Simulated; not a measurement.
# HfO2 (Fm-3m): optical mode 2 T1u to A2u single part against strain, fitted and tested on a withheld row

System: HfO2 (Fm-3m), 2 O and 1 Hf in the cell. From the study “HfO2 (Fm-3m): modes against biaxial strain in the (001) plane”.

Method: DFT LDA, scalar-relativistic, plane waves, PAW; PAW set soft_1. Settings shared by all rows: cutoff 420 eV. These are harmonic frequencies at zero temperature: anharmonic shifts, linewidths and thermal expansion are left out. Spin-orbit coupling is left out, which can matter for the heavy elements here. The PAW files were made for PBE; the program adapts parts of them to the functional of the run, but their partial waves stay those of PBE, an approximation that was not tested in this session. Only the zone centre was solved, so an instability at another wavevector cannot show here.

Without the LO-TO term; optical modes are counted from below at rest and tracked from member to member by their patterns, and modes that stay within 0.3 cm⁻¹ of each other stand once; the edges not held and the atoms are relaxed in each cell.

Computed values, one withheld:

```tsv
strain (%)	optical mode 2 T1u to A2u single part (cm⁻¹)
-4	306.0
-3	292.0
-2	277.8
-1	263.2
0	248.4
1	233.2
2	?
3	201.9
4	185.5
```

Fit the rows given and predict the optical mode 2 T1u to A2u single part at strain = 2 %.

**Law.** A mode that keeps its pattern shifts smoothly with strain, linearly at first; a cubic holds the slope and its change. In symbols, ω = c0 + c1 x + c2 x² + c3 x³, x in %, with optical mode 2 T1u to A2u single part in cm⁻¹.

**Fit.** Least squares on 8 rows gives c0 = 248.398, c1 = -14.987, c2 = -0.16423 and c3 = -0.0045492.

```tsv
strain (%)	computed	fit	computed − fit
-4	306.0	306.01	-0.01
-3	292.0	292.00	0.00
-2	277.8	277.75	0.05
-1	263.2	263.23	-0.03
0	248.4	248.40	0.00
1	233.2	233.24	-0.04
3	201.9	201.84	0.06
4	185.5	185.53	-0.03
```

At zero strain the mode shifts by -15 cm⁻¹, or -6.03 %, for each percent of strain.

**Prediction.** At strain = 2 % the law predicts 217.73 cm⁻¹. The computed value is 217.7 cm⁻¹, within one unit of its last digit of the prediction. The row lies between fitted rows, so this is an interpolation. The miss is of the size of the rounding of the printed values.

Wall times in the study that this comes from, which may hold more runs than are used here (LDA, HfO2, 3 atoms, cutoff 420 eV), all on 8 threads of Arm Neoverse N1, shared host:

| run | k-mesh | runs | wall time |
| --- | --- | --- | --- |
| cell relaxation | 6×6×6 | 1 | 2.2 s |
| cell relaxation | 8×8×8 | 10 | 1.7 to 5.9 s each |
| DFPT phonons | 8×8×8 | 9 | 11 to 61 s each |

[Logs are printed without paths, hosts, clocks, repeated set-up lines and the standing remarks that a program may print on its own settings, such as how far it seeks lower states.]

[Hosts, paths, dates, database ids (printed as entryN), source tags and the programs' standing remarks are cut or masked in the printed files.]
